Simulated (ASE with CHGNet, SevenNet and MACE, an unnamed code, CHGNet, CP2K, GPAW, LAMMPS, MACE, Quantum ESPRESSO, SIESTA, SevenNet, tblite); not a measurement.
# In2O3 with crystalline order left by the classical run (85 atoms) in machine-learned potentials

Aim: run In2O3 with crystalline order left by the classical run (85 atoms) in machine-learned potentials and see how near its forces come to a plane-wave reference.

Calculated with ASE with CHGNet, SevenNet and MACE; the method is named at each step.

**1. Starting point**

The cell holds 85 atoms: 34 In and 51 O. Its edges and angles: a = 10.561 Å, b = 10.561 Å, c = 10.561 Å, α = 90.0°, β = 90.0°, γ = 90.0°. 85 atoms (34 Sc, 51 O) placed at random at 3.63 g/cm³, melted at 5000 K for 10 ps at fixed volume with the Morse and Coulomb pair potential with partial charges (Pedone, Malavasi, Menziani, Cormack and Segre, J. Phys. Chem. B 110, 11780 (2006)). Quenched from 5000 K to 300 K at 10 K/ps and fixed volume, held 10 ps at zero pressure, then minimised at fixed cell. Then Sc was replaced by In and the cell scaled by 1.038 (the potential has no terms for the new elements, so the cell is a start for a DFT relaxation).

The yardstick, on the same geometry:

```
method                 : Kohn-Sham DFT, PBE, SSSP efficiency 1.3.0 pseudopotentials, plane waves (Quantum ESPRESSO 7.5); sssp-pbe-1.3.0-efficiency, cutoffs 60/480 Ry, Γ point
r.m.s. force component : 0.2343 eV/Å
longest force          : 1.094 eV/Å
pressure               : -2.132 GPa
time                   : 5 min on 4 MPI ranks of Arm Neoverse V2, shared host
CPU time               : 20 min
```

**2. CHGNet r2SCAN potential**

Method: machine-learned interatomic potential CHGNet r2SCAN, trained on r2SCAN plane-wave data.

Contents of run.py:

```python
import numpy as np
from ase.io import read
import mlip  # loads the published weights by name

atoms = read("structure.xyz")
atoms.calc = mlip.calc("chgnet-r2scan")
energy = atoms.get_potential_energy()
forces = atoms.get_forces()
print(f"energy {energy:.6f} eV")
print("forces (eV/A)")
for i, (a, f) in enumerate(zip(atoms, forces)):
    print(f"{i:4d} {a.symbol:2s} {f[0]:10.5f} {f[1]:10.5f} {f[2]:10.5f}")
stress = -atoms.get_stress(voigt=False) * 160.21766
print("stress (GPa, compression positive)")
for row in stress:
    print(" ".join(f"{x:10.4f}" for x in row))
```

Contents of structure.xyz:

```xyz
85
Lattice="10.56142 0.00000 0.00000 0.00000 10.56142 0.00000 0.00000 0.00000 10.56142" Properties=species:S:1:pos:R:3 pbc="T T T"
In 0.93585 8.71792 10.48527
In 1.85723 5.99255 8.92789
In 7.69790 5.60780 5.54031
In 9.84483 6.84961 2.37378
In 8.45125 6.72815 9.25233
In 10.13939 3.38451 7.01764
In 1.77347 3.68805 3.73283
In 9.96248 0.76634 1.64547
In 10.32960 7.16603 6.12425
In 3.62838 6.26482 6.07313
In 1.53595 1.12437 9.14313
In 5.22040 8.26621 3.37047
In 7.72726 10.07866 4.55704
In 2.79783 0.81471 2.18484
In 5.81248 4.65716 8.79650
In 0.52131 3.96191 0.47114
In 3.74930 3.53702 0.83773
In 6.49105 1.20009 2.35720
In 4.72634 7.70709 10.17551
In 0.69346 0.83699 5.16211
In 8.66269 3.33002 3.74096
In 7.14163 5.04836 1.65508
In 2.96829 3.22673 7.38623
In 6.50541 8.29029 7.21862
In 8.30371 2.64595 9.86141
In 1.81139 8.79640 3.71741
In 2.81494 6.22575 2.17935
In 2.54330 8.98597 7.57972
In 7.59683 9.31380 0.51160
In 6.77325 1.90169 6.88045
In 9.11461 10.28556 7.81154
In 4.90916 3.54484 4.45787
In 4.75317 0.94662 9.70373
In 4.04555 0.45847 5.38463
O 2.43599 5.17805 0.29392
O 9.83479 5.15450 5.97734
O 4.40823 8.13483 6.88647
O 2.12623 10.53808 0.30934
O 3.04285 1.90813 4.15983
O 10.47619 7.82073 4.17144
O 5.55964 5.33035 5.55235
O 8.93158 3.84277 1.10958
O 6.16143 6.81190 8.88712
O 4.72687 7.15219 1.63142
O 8.85015 1.85427 7.88315
O 3.55835 0.23203 8.05741
O 1.23495 1.92873 7.05429
O 9.70415 9.35562 0.99129
O 0.59059 9.82085 8.49476
O 5.97724 0.85146 4.49209
O 6.81961 9.53812 2.51320
O 0.72039 4.17831 8.69986
O 8.19777 8.88754 9.07300
O 4.71462 2.43483 6.36833
O 7.01109 10.36223 6.92100
O 9.55302 10.25250 5.73950
[... 25 atom lines left out ...]
O 6.65908 8.21298 4.96408
O 7.70646 3.38346 5.68490
O 2.60128 4.40686 5.59871
O 8.26959 5.55045 3.46108
```

Launch:

```bash
> OMP_NUM_THREADS=1 python run.py > output.txt
```

The log of the run:

```text
CHGNet vr2scan initialized with 412,525 parameters
CHGNet will run on cpu
energy -1220.091675 eV
forces (eV/A)
   0 In   -0.27211    0.05424    0.15420
   1 In   -0.45090   -0.21554    0.10907
   2 In   -0.61054   -0.11166    0.17412
   3 In    0.24803   -0.17969   -0.05738
   4 In    0.52542   -0.43017    0.31001
   5 In   -0.07364    0.31387    0.03405
   6 In   -0.04959    0.01544    0.12838
   7 In   -0.16765   -0.16987   -0.29820
   8 In    0.21266   -0.31399   -0.13877
   9 In    0.32659    0.00732   -0.18476
  10 In    0.04641   -0.29063    0.32493
  11 In   -0.14577    0.10493    0.06061
  12 In   -0.11467   -0.16402    0.44554
  13 In   -0.09832   -0.02414   -0.28223
  14 In    0.23541    0.03294    0.25142
  15 In   -0.09505   -0.09118    0.17012
  16 In    0.09309    0.14656    0.03177
  17 In   -0.04239    0.24649   -0.22954
  18 In    0.10429    0.31007    0.17583
  19 In   -0.08017    0.12556   -0.07973
  20 In    0.02299   -0.39969   -0.04293
  21 In   -0.05512   -0.05175   -0.45411
  22 In   -0.03147    0.27580   -0.12878
  23 In   -0.54231    0.27141   -0.24097
[...]
77 O     0.03518   -0.00941   -0.22522
  78 O    -0.04129    0.26518    0.20237
  79 O    -0.07174    0.00904    0.35205
  80 O     0.02254   -0.03172   -0.05157
  81 O     0.13417    0.04583   -0.14506
  82 O     0.26763    0.00084   -0.01339
  83 O     0.29497   -0.05636    0.04287
  84 O     0.22046   -0.12196   -0.11922
stress (GPa, compression positive)
   -7.4875    -0.6128    -1.0194
   -0.6128    -4.6362     0.9322
   -1.0194     0.9322    -6.3707
```

Banners, paths, timers and routine set-up lines are dropped from the logs unmarked, and long logs keep their key lines alone; longer cuts are marked.

Against the reference:

- r.m.s. force component: 0.1779 eV/Å
- r.m.s. difference of force components: 112.9 meV/Å
- longest difference of force vectors: 377.3 meV/Å
- force difference over r.m.s. force: 48.17 %
- slope of forces against the reference's: 0.6722
- correlation of force components: 0.8853
- pressure: -6.165 GPa
- pressure difference: -4.032 GPa

Length of the force difference by element (eV/Å):

```tsv
element	atoms	mean	most
In	34	0.20	0.38
O	51	0.17	0.32
```

The surroundings of In19, which has 4 bonded neighbours where the commonest count for In is 6, nearest first, numbered as they follow in the input and with coordinates relative to it.

```tsv
atom	x	y	z	distance (Å)	bonds	Fx	Fy	Fz (eV/Å)
In19	0.00	0.00	0.00	0.00	4	0.104	0.310	0.176
O64	0.85	1.90	0.04	2.08	3	0.060	-0.071	0.080
O65	-1.96	0.19	-0.69	2.09	4	0.059	-0.116	-0.015
O44	0.00	-0.55	2.02	2.09	3	0.027	0.049	-0.065
O43	1.44	-0.90	-1.29	2.13	4	0.097	0.187	-0.012
O37	-0.32	0.43	-3.29	3.33	3	-0.123	-0.259	0.016
O67	0.86	-3.20	0.71	3.39	3	0.010	0.083	0.047
In29	2.87	1.61	0.90	3.41	6	0.090	0.051	-0.090
O69	-0.94	-2.59	-2.10	3.46	4	0.072	-0.103	-0.058
```

Atoms are counted from 1 here, from 0 in the log.

Forces lie 48 % from the reference's.

**3. SevenNet 0 potential**

Method: machine-learned interatomic potential SevenNet 0, trained on PBE(+U) plane-wave data.

run.py, as its differences from that of step 2:

```diff
@@ -5,3 +5,3 @@
 atoms = read("structure.xyz")
-atoms.calc = mlip.calc("chgnet-r2scan")
+atoms.calc = mlip.calc("7net-0")
 energy = atoms.get_potential_energy()
```

structure.xyz is that of step 2.

The log of the run:

```text
energy -467.842651 eV
forces (eV/A)
   0 In   -0.31562    0.18068    0.18783
   1 In   -0.41253   -0.32352    0.04494
   2 In   -0.61836   -0.17634    0.39541
   3 In    0.35134   -0.17789   -0.08504
   4 In    0.79219   -0.70976    0.17465
   5 In   -0.10838    0.46761    0.00176
   6 In   -0.23669   -0.03059    0.09712
   7 In   -0.10183   -0.00248   -0.30512
   8 In    0.38313   -0.30099   -0.03854
   9 In    0.35569    0.01322   -0.29099
  10 In   -0.00951   -0.16155    0.41839
  11 In   -0.20283    0.12353    0.05565
  12 In    0.13113   -0.17923    0.53199
  13 In   -0.00604   -0.01252   -0.22434
  14 In    0.10243   -0.01963    0.05545
  15 In   -0.18975    0.02229    0.22391
  16 In    0.07713    0.11152    0.01599
  17 In   -0.25042    0.30006   -0.36887
  18 In   -0.02342    0.45653    0.15184
  19 In   -0.13466    0.19909   -0.04475
  20 In    0.23928   -0.51569   -0.10879
  21 In   -0.31301   -0.07287   -0.59798
  22 In    0.01964    0.20486   -0.14386
  23 In   -0.78376    0.49857   -0.15809
[...]
77 O     0.17566   -0.04069   -0.22481
  78 O    -0.14515    0.13933    0.15996
  79 O    -0.18980    0.13460    0.39662
  80 O     0.08122   -0.04343    0.04571
  81 O     0.19846   -0.06376   -0.17226
  82 O     0.27308    0.01163    0.07346
  83 O     0.23145    0.11178    0.11486
  84 O     0.26661   -0.05780   -0.13347
stress (GPa, compression positive)
   -3.8957    -0.6857    -1.4658
   -0.6857     0.8053     1.4748
   -1.4658     1.4748    -1.9704
```

Compared with the plane-wave run:

- r.m.s. force component: 0.2193 eV/Å
- r.m.s. difference of force components: 49.03 meV/Å
- longest difference of force vectors: 194.6 meV/Å
- force difference over r.m.s. force: 20.93 %
- slope of forces against the reference's: 0.9162
- correlation of force components: 0.9788
- pressure: -1.687 GPa
- pressure difference: 0.4454 GPa

Against the first run (48 %), the force difference from the reference is 21 %.

**4. MACE MP-0b3 medium potential**

Method: machine-learned interatomic potential MACE MP-0b3 medium, trained on PBE(+U) plane-wave data.

run.py, as its differences from that of step 3:

```diff
@@ -5,3 +5,3 @@
 atoms = read("structure.xyz")
-atoms.calc = mlip.calc("7net-0")
+atoms.calc = mlip.calc("mace-mp-0b3-medium")
 energy = atoms.get_potential_energy()
```

structure.xyz is that of step 3.

The log of the run:

```text
energy -467.730419 eV
forces (eV/A)
   0 In   -0.33525    0.13020    0.17571
   1 In   -0.46688   -0.34187    0.09771
   2 In   -0.70739   -0.18861    0.27927
   3 In    0.36850   -0.14325   -0.07234
   4 In    0.83293   -0.67551    0.27439
   5 In   -0.11428    0.60983   -0.05723
   6 In   -0.28068    0.01907    0.14040
   7 In   -0.08803    0.01882   -0.26421
   8 In    0.35014   -0.21576   -0.12407
   9 In    0.39248    0.03268   -0.24716
  10 In    0.04327   -0.14773    0.37429
  11 In   -0.14615    0.08056    0.08250
  12 In    0.06027   -0.22358    0.54698
  13 In   -0.04141   -0.09472   -0.29125
  14 In    0.12807   -0.00248    0.11498
  15 In   -0.22782    0.03474    0.20187
  16 In    0.17181    0.17216   -0.00015
  17 In   -0.25052    0.33579   -0.34684
  18 In    0.06437    0.39326    0.20440
  19 In   -0.19793    0.14034   -0.05688
  20 In    0.23544   -0.49180   -0.11428
  21 In   -0.29380   -0.03755   -0.65137
  22 In    0.02560    0.16493   -0.09172
  23 In   -0.79801    0.46092   -0.20111
[...]
77 O     0.09768   -0.03049   -0.25127
  78 O    -0.17315    0.18228    0.16335
  79 O    -0.10910    0.06958    0.43504
  80 O     0.13036   -0.02989    0.00393
  81 O     0.17860   -0.09691   -0.13884
  82 O     0.27589   -0.03232    0.17212
  83 O     0.27646    0.05376    0.07640
  84 O     0.16961   -0.09794   -0.03588
stress (GPa, compression positive)
   -3.9919    -0.5766    -1.3844
   -0.5766     0.5817     1.4079
   -1.3844     1.4079    -2.1273
```

Numbers from this run, and their distance from the reference:

| Quantity | Value |
| --- | --- |
| r.m.s. force component | 0.2216 eV/Å |
| r.m.s. difference of force components | 47.91 meV/Å |
| longest difference of force vectors | 178.7 meV/Å |
| force difference over r.m.s. force | 20.45 % |
| slope of forces against the reference's | 0.9263 |
| correlation of force components | 0.9795 |
| pressure | -1.846 GPa |
| pressure difference | 0.2865 GPa |

Against the first run (48 %), the force difference from the reference is 20 %.

**5. Side by side**

Differences are against the plane-wave reference, forces as r.m.s. over components; share is that over the reference's r.m.s. force, slope the least-squares factor from reference forces to these. Total energies of different programs have different zeros and aren't compared.

```tsv
run	Δ force, r.m.s. (meV/Å)	share (%)	slope	Δ pressure (GPa)	cores	CPU time	memory (GiB)
reference	-	-	-	-	4	20 min	4.3
CHGNet r2SCAN potential	113	48.2	0.672	-4.03	1	-	-
SevenNet 0 potential	49.0	20.9	0.916	0.445	1	-	-
MACE MP-0b3 medium potential	47.9	20.4	0.926	0.286	1	-	-
```

CPU time is summed over cores on a shared host, where runs went side by side, so it is rough. Memory under MPI is the largest rank's times the ranks.

**6. Outcome**

| Property | Result |
| --- | --- |
| nearest in forces | MACE MP-0b3 medium potential, 20 % |

Machine-learned potentials differ by 20 % (MACE MP-0b3 medium potential) to 48 % (CHGNet r2SCAN potential); they were trained on other programs' data, some at another functional. The reference's pressure holds the uncorrected Pulay stress of its 60 Ry basis, so small pressure differences, and their order, may be the reference's own error. Machine-learned potentials mimic data converged in k, so the reference's own k-point error enters their differences. The quench rate of 10 K/ps is many orders above laboratory rates, so the cell is likely richer in defects and strain than a real sample. The network of bonds at the start is that of the classical potential that made the cell, and needn't be the one that DFT or experiment would give. The reference's stress is far from hydrostatic: its diagonal is -4.5, 0.5, -2.4 GPa, compression counted positive. The reference's pressure of -2.1 GPa belongs to a cell and atoms that aren't relaxed at this level. The electronic-structure runs sample only Γ, in a cell whose shortest periodic width is 11 Å.

[Also dropped from logs without a mark: logging warnings of Python, and SIESTA's first energy breakdown and zero terms.]

[Logs are printed without paths, hosts, clocks, repeated set-up lines and the standing remarks that a program may print on its own settings, such as how far it seeks lower states.]

[Hosts, paths, dates, database ids (printed as entryN), source tags and the programs' standing remarks are cut or masked in the printed files.]
